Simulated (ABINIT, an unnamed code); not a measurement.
# PbI2 (P-3m1): one GW calculation in two programs, part 2 of 2

Aim: repeat a many-body step on PbI2 (P-3m1) in a second program.

ABINIT 10.8.3 and the unnamed code; PBE and many-body steps on it, plane waves. Known limits of the many-body steps: not at the basis limit; no spin-orbit coupling; coarse k mesh.

So far. Step 4 (ABINIT, norm-conserving, Godby-Needs plasmon pole): The gap on the mesh goes from 2.23 eV to 2.99 eV, a correction of +0.76 eV. Step 5 (unnamed code, norm-conserving, Godby-Needs plasmon pole): Against G0W0 in ABINIT (3×3×2 mesh, 119 bands, screening to 114.3 eV, Godby-Needs plasmon pole), the gap moves by +0.048 eV.

## (6) the unnamed code, PAW, contour deformation

This step: G0W0 on PBE, plane waves, PAW.

File input.yaml:

```yaml
crystal:
  lattice:
    - [4.555, 0.0, 0.0]
    - [-2.2775, 3.9447457142, 0.0]
    - [0.0, 0.0, 6.977]
  atoms:
    - { symbol: Pb, position: [0.0, 0.0, 0.0] }
    - { symbol: I, position: [0.3333333333, 0.6666666667, 0.265] }
    - { symbol: I, position: [0.6666666667, 0.3333333333, 0.735] }
kpoints:
  mp_grid: { grid: [3, 3, 2] }
hamiltonian:
  xc: pbe
scf:
  occupations: { method: fixed }
gw:
  n_empty_bands: 83
  ecut_chi: 114.29
  qp_bands: [v2, c2]
  qp_kpoints: [[0.0, 0.0, 0.5], [0.0, 0.0, 0.0]]
  screening: { model: contour_deformation }
```

The run is started by

```sh
$ dft run input.yaml --threads 4 --pin off --max-ram 7372MiB --backend cpu --events-out ev --progress --plain --runs-dir out
```

Numbers of over 12 decimals in the logs are rounded to 6 here.

The program printed:

```text
[...]
Crystal: 3 atoms, lattice volume = 125.365 Å³
Basis set: ecut = 420 eV, 2453 PW (Γ)
Bands: 29, of which v1, the nominal top of the filled ones, is band 24 counted from 1 (23 counted from 0)
Symmetry: 12 space group operations
[...]
k-points: 6 of 18
[...]
SCF iter   1: F=—  HF=-26934.167931 eV  |F-HF|=—  |Δ(HF+E_count)|=         —  Δρ=6.54e-4  dr2=4.00e-4  ethr=1.77e-3  ⟨swp⟩=5.0  Hψ=648  notcnv=0  defer=14
[...]
SCF iter   7: F=-26934.166137 eV  HF=-26934.166137 eV  |F-HF|=8.89e-8  |Δ(HF+E_count)|=   4.55e-8  Δρ=8.22e-6  dr2=7.42e-8  ethr=2.08e-10  ⟨swp⟩=11.7  Hψ=856  notcnv=0
SCF 1 converged in 7 iterations: F = -26934.166137 eV  dr2 = 7.42e-8
[...]
NSCF: frozen V_eff on 6 k-points
G₀W₀ screening: q 1/6
[... further progress lines ...]
[...]
SCF converged after 7 iterations
Free energy (F): -26934.166137 eV
[...]
Internal energy: -26934.166137 eV  (E = F + TS)
E sigma→0 (E₀):  -26934.166137 eV
Fermi energy:    5.163739 eV
[...]
--- Band table (eV; the first three rows and the last of 6) ---
  k-point 0: bands = [... 20 lower, 4.1370, 4.2288, 4.2288, 4.4473, 7.6209, 8.5193, 8.5193, 11.5714, ... 1 higher]
  k-point 1: bands = [... 20 lower, 4.0021, 4.4073, 4.4073, 5.1637, 7.3781, 8.3322, 8.3322, 11.5804, ... 1 higher]
  k-point 2: bands = [... 20 lower, 3.2413, 4.1022, 4.4166, 4.8456, 8.0389, 8.8485, 9.3830, 10.5959, ... 1 higher]
  k-point 5: bands = [... 20 lower, 2.4859, 4.3901, 4.3901, 5.0830, 8.5357, 8.5357, 9.3296, 12.2153, ... 1 higher]
--- G₀W₀: contour deformation, 6 samples at zero and on the imaginary axis and 1 off it, 18 q-points, 83 empty bands' worth ---
[...]
0    23      4.2288   -17.5070     2.5384   -14.5226  0.7469     3.7785     3.7829  root
     0    24      4.4473   -17.3635     2.3839   -14.6305  0.7471     4.0955     4.0982  root
     0    25      7.6209    -7.3796    -3.1956   -11.1250  0.7887     8.1755     8.1707  root
     0    26      8.5193    -8.4303    -3.2345   -12.3777  0.7787     9.2416     9.2323  root
     1    23      4.4073   -17.6319     2.4776   -14.7296  0.7500     3.9789     3.9827  root
     1    24      5.1637   -17.4014     1.7986   -15.3415  0.7649     4.9014     4.9025  root
     1    25      7.3781    -7.2236    -3.2242   -10.9867  0.7924     7.9215     7.9169  root
     1    26      8.3322    -8.1857    -3.1785   -12.0501  0.7819     9.0262     9.0180  root
```

Run time: 4.1 s. Hardware: 4 threads of Intel Xeon 6975P-C (Granite Rapids), shared host; peak memory 0.52 GiB.

This step gave:

| Item | Value |
| --- | --- |
| G0W0 gap on the points computed | 3.014 eV |
| starting gap on the mesh | 2.214 eV |
| Z at the valence top | 0.7649 |
| Z at the conduction bottom | 0.7924 |
| k of the valence top | 0, 0, -0.5 |
| k of the conduction bottom | 0, 0, -0.5 |
| gap by the linearised equation | 3.020 eV |

Against G0W0 in ABINIT (3×3×2 mesh, 119 bands, screening to 114.3 eV, Godby-Needs plasmon pole), the gap moves by +0.024 eV.

## (7) the unnamed code, norm-conserving, contour deformation

This step: G0W0 on PBE, plane waves, norm-conserving pseudopotentials.

input.yaml: that of step 6 with these lines changed.

```diff
@@ -13,2 +13,3 @@
   xc: pbe
+  pseudopotentials: { kind: nc, accuracy: stringent }
 scf:
@@ -21 +22,4 @@
   screening: { model: contour_deformation }
+  pair_densities: pseudo
+basis:
+  ecutwfc: 925.19
```

The program printed:

```text
[...]
Crystal: 3 atoms, lattice volume = 125.365 Å³
Basis set: ecut = 925.19 eV, 8051 PW (Γ)
Bands: 44, of which v1, the nominal top of the filled ones, is band 36 counted from 1 (35 counted from 0)
Symmetry: 12 space group operations
[...]
k-points: 6 of 18
[...]
0    37      8.9762    -6.4773    -3.1738   -10.1691  0.7890     9.4984     9.4942  root
     0    38      9.8773    -7.3111    -3.2189   -11.2211  0.7790    10.5769    10.5683  root
     1    35      5.7470   -16.5892     2.5050   -13.6178  0.7502     5.2761     5.2807  root
     1    36      6.4988   -16.1046     1.8431   -13.9395  0.7650     6.1751     6.1768  root
     1    37      8.7303    -6.2833    -3.1969    -9.9795  0.7928     9.2334     9.2296  root
     1    38      9.6936    -7.1165    -3.1655   -10.9487  0.7821    10.3680    10.3603  root
[key lines of the parts left out:]
SCF converged after 8 iterations
Free energy (F): -22718.858528 eV
Fermi energy:    6.498797 eV
```

Elapsed: 6.8 s, on 4 threads; peak memory 0.84 GiB; 24 s of CPU time.

This step gave:

```
G0W0 gap on the points computed : 3.053 eV
starting gap on the mesh        : 2.232 eV
k of the valence top            : 0, 0, -0.5
k of the conduction bottom      : 0, 0, -0.5
gap by the linearised equation  : 3.058 eV
```

Against G0W0 in the unnamed code (3×3×2 mesh, 107 bands, screening to 114.29 eV, contour deformation), the gap moves by +0.038 eV.

## (8) The runs together

Times are wall times on the hardware named with each run, good to a factor of about two. A run's time includes the screening step that it read.

```csv
run,mesh,bands,screening cutoff (eV),DFT gap (eV),gap on the mesh (eV),direct (eV),ε∞ used,time
"ABINIT, norm-conserving, Godby-Needs plasmon pole",3×3×2,119,114.3,2.233,2.990,2.990,6.08,-
"unnamed code, norm-conserving, Godby-Needs plasmon pole",3×3×2,119,114.29,2.232,3.038,-,6.01,6.5 s
"unnamed code, PAW, contour deformation",3×3×2,107,114.29,2.214,3.014,-,6.08,4.1 s
"unnamed code, norm-conserving, contour deformation",3×3×2,119,114.29,2.232,3.053,-,6.01,6.8 s
```

## (9) Results

```
ABINIT, norm-conserving, Godby-Needs plasmon pole : 2.990 eV
unnamed code, norm-conserving, Godby-Needs plasmon pole : 3.038 eV
unnamed code, PAW, contour deformation                  : 3.014 eV
unnamed code, norm-conserving, contour deformation      : 3.053 eV
known limits                                      : not at the basis limit; no spin-orbit coupling; coarse k mesh
```

What this shows: unnamed code, norm-conserving, Godby-Needs plasmon pole lies +0.048 eV from ABINIT, norm-conserving, Godby-Needs plasmon pole; the starts differ by −0.001 eV and the shifts by +0.049 eV. The unnamed code, PAW, contour deformation lies +0.024 eV from ABINIT, norm-conserving, Godby-Needs plasmon pole; the starts differ by −0.018 eV and the shifts by +0.043 eV. The unnamed code solves the quasiparticle equation for its root while ABINIT linearises it; linearised, the unnamed code gives 3.020 eV, +0.030 eV from ABINIT. The unnamed code, norm-conserving, contour deformation lies +0.063 eV from ABINIT, norm-conserving, Godby-Needs plasmon pole; the starts differ by −0.001 eV and the shifts by +0.064 eV. The unnamed code solves the quasiparticle equation for its root while ABINIT linearises it; linearised, the unnamed code gives 3.058 eV, +0.068 eV from ABINIT. Rows with PAW differ in potentials and in the treatment of core-valence exchange; only pairs with norm-conserving files and the same frequency model test the programs themselves. The unnamed code builds its density on the GW mesh itself and its time holds the whole chain; ABINIT read a density from a denser mesh. Bands and cutoff are finite, so the gap is not at the basis limit. The miss can reach some tenths of an eV and take either sign; the mesh is an error of its own. In the G0W0 runs levels were corrected at 2 k points alone, so a gap called «on the mesh» is the least over those, and an edge elsewhere would be missed. The 3×3×2 mesh is coarse for this cell (its supercell is 14 Å along the shortest edge). The RPA ε∞ on it, from the PBE start, is 4.83 and 6.60; such meshes misread the long-range screening, most where the gap is narrow. Where an edge is built on 6p states of lead, bismuth or thallium, scalar-relativistic gaps usually stand too wide, by a few tenths to over one eV. The many-body steps are scalar-relativistic: spin-orbit coupling is not in them.

[Paths, hosts, dates, memory and timing lines, banners, echoed tables and standing remarks are left out of the program output.]

[Logs are printed without paths, hosts, clocks, repeated set-up lines and the standing remarks that a program may print on its own settings, such as how far it seeks lower states.]

[Runs of the session that timed out or met a known fault of the program may be left out.]

[Hosts, paths, dates, database ids (printed as entryN), source tags and the programs' standing remarks are cut or masked in the printed files.]

[G0W0 gaps are taken among the corrected bands and points alone; a level outside them can change the order at an edge.]

[Where the unnamed code stands beside ABINIT at settings called matched, ABINIT's density can come from a denser mesh and the files from another edition; pairs whose starting gaps differed by over 0.03 eV were left out, so agreement reads better than it is.]
